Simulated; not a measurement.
# EuGe3Rh: the Hubbard U worked by hand

Given the printed responses of EuGe3Rh, obtain U by hand and check it against the program.

Method: PBE, U by linear response; plane waves, U on orthogonalised atomic orbitals unless named otherwise, collinear spin, no spin–orbit coupling.

## Step 1: The structure

Symmetry: I4mm, No. 107, tetragonal system. The conventional cell has a = 4.410 Å, b = 4.410 Å, c = 10.070 Å, α = 90.00°, β = 90.00°, γ = 90.00°. Eu has 12 Ge at 3.23 to 3.41 Å and 5 Rh at 3.48 to 3.49 Å nearest. Nearest to Ge lie 2 Rh at 2.44 Å and 6 Ge at 2.72 to 3.12 Å and 4 Eu at 3.29 to 3.41 Å. Ge has 1 Rh at 2.39 Å and 4 Ge at 2.72 Å and 4 Eu at 3.23 Å nearest. Rh has 5 Ge at 2.39 to 2.44 Å and 5 Eu at 3.48 to 3.49 Å nearest. Farther neighbours are not listed.

Structure file:

```cif
data_structure
_symmetry_space_group_name_H-M 'P 1'
_symmetry_Int_Tables_number 1
_cell_length_a 5.9224
_cell_length_b 5.9224
_cell_length_c 5.9224
_cell_angle_alpha 136.285
_cell_angle_beta 136.285
_cell_angle_gamma 63.541
_cell_volume 97.91
loop_
_atom_site_label
_atom_site_type_symbol
_atom_site_fract_x
_atom_site_fract_y
_atom_site_fract_z
_atom_site_occupancy
Eu1 Eu 0.00196 0.00196 0.00000 1
Ge2 Ge 0.24427 0.74427 0.50000 1
Ge3 Ge 0.74427 0.24427 0.50000 1
Ge4 Ge 0.58654 0.58654 0.00000 1
Rh5 Rh 0.34877 0.34877 0.00000 1
```

The cell comes from a database of computed structures, and need not be the one that the compound takes in experiment.

## Step 2: The response run

Contents of input.yaml:

```yaml
crystal:
  lattice:
    - [-2.20491697, 2.20491697, 5.03500191]
    - [2.20491697, -2.20491697, 5.03500191]
    - [2.20491697, 2.20491697, -5.03500191]
  atoms:
    - { symbol: Eu, position: [0.00195683, 0.00195683, 0.0], spin: 7.6 }
    - { symbol: Ge, position: [0.24426867, 0.74426867, 0.5] }
    - { symbol: Ge, position: [0.74426867, 0.24426867, 0.5] }
    - { symbol: Ge, position: [0.58653914, 0.58653914, 0.0] }
    - { symbol: Rh, position: [0.3487667, 0.3487667, 0.0] }
magnetization:
  spin_polarized: true
kpoints:
  mp_grid: { grid: [10, 10, 10] }
hamiltonian:
  xc: pbe
  hubbard:
    sites: [{ species: Eu, l: f, u_eff: linear-response }]
    projectors: ortho-atomic
    lr: { qmesh: [2, 2, 2] }
scf:
  occupations: { method: fermi_dirac, width: 0.1 }
output:
  eigenvalues: true
```

The run is started by

```bash
> dft run input.yaml --threads 4 --pin off --max-ram 8192MiB --backend cpu --events-out ev --progress --plain --runs-dir out
```

Numbers of over 12 decimals in the logs are rounded to 6 here.

Output:

```text
Engine: dft, aarch64-unknown-linux-gnu
Pseudopotentials: kind: paw
Pseudopotential: Eu, paw, valence charge 17, recommended cutoff 420 eV (normal), Eu.paw
Pseudopotential: Ge, paw, valence charge 14, recommended cutoff 420 eV (normal), Ge.paw
Pseudopotential: Rh, paw, valence charge 17, recommended cutoff 420 eV (normal), Rh.paw
Functional definition: PBE
  parameter kappa = 0.804
[...]
k-point 1 ↑: bands = [... 34 lower, 11.2305, 11.2394, 11.3000, 11.4814, 11.4893, 12.3461, 12.4291, 13.2519, ... 9 higher]
  k-point 2 ↑: bands = [... 34 lower, 11.2359, 11.2504, 11.2823, 11.4688, 11.6386, 12.1198, 12.3808, 12.6555, ... 9 higher]
  k-point 101 ↓: bands = [... 34 lower, 15.5425, 15.5425, 15.8068, 15.8540, 16.9615, 17.0047, 17.0597, 17.0597, ... 9 higher]
Occupation matrices written to <dir>
[key lines of the parts left out:]
SCF converged after 14 iterations
Magnetization: 6.9974 μB (41.4987 up, 34.5013 down)
Free energy (F): -28057.040237 eV
Fermi energy:    13.290740 eV
```

The job ended after 9.8 min (4 threads of Arm Neoverse V2, shared host; peak memory 4.5 GiB; 38 min of CPU time).

The cell holds one Eu shell, so at each wavevector the bare response χ₀ and the screened one χ are single numbers (electrons per eV of shift):

| q (fractions) | weight | χ₀ | χ |
| --- | --- | --- | --- |
| 0 0 0 | 0.125 | -0.7436 | -0.121 |
| 0 0 -0.5 | 0.25 | -1.447 | -0.1271 |
| 0 -0.5 0 | 0.5 | -1.45 | -0.1262 |
| -0.5 -0.5 -0.5 | 0.125 | -1.434 | -0.1257 |

## Step 3: U from the wavevectors

In the supercell that the mesh stands for, the matrices χ₀ and χ are diagonal in q. The on-site element of χ₀⁻¹ − χ⁻¹ is then the weighted mean of 1/χ₀(q) − 1/χ(q):

| q | 1/χ₀ | 1/χ | difference (eV) | × weight |
| --- | --- | --- | --- | --- |
| 0 0 0 | -1.345 | -8.264 | 6.920 | 0.865 |
| 0 0 -0.5 | -0.691 | -7.868 | 7.177 | 1.794 |
| 0 -0.5 0 | -0.690 | -7.924 | 7.234 | 3.617 |
| -0.5 -0.5 -0.5 | -0.697 | -7.955 | 7.258 | 0.907 |

The sum is U = 7.18 eV.

## Step 4: Summary of results

```
U by hand                          : 7.18 eV
the program's plain matrix element : 7.18 eV
the U that it reports              : 7.21 eV
```

In words: The hand sum gives 7.18 eV against the program's plain element of 7.18 eV; it reports 7.21 eV, after a correction for the finite mesh. The point q = 0 alone, where all images are shifted together, would give 6.92 eV. Inverting the averaged responses instead, 1/⟨χ₀⟩ − 1/⟨χ⟩ = 7.22 eV, leaves out how a shift on one site moves its neighbours. U belongs to the state on which the response was measured and to the projectors (ortho-atomic); the state printed in the log is the closing SCF at the computed U.

[Logs and program files are shortened in this print: banners, set-up blocks, solver, clock and traceback lines can be left out without a mark of their own.]

[Logs are printed without paths, hosts, clocks, repeated set-up lines and the standing remarks that a program may print on its own settings, such as how far it seeks lower states.]

[Hosts, paths, dates, database ids (printed as entryN), source tags and the programs' standing remarks are cut or masked in the printed files.]

[Where a cell is said to come from a database of computed structures, the database is the Materials Project.]
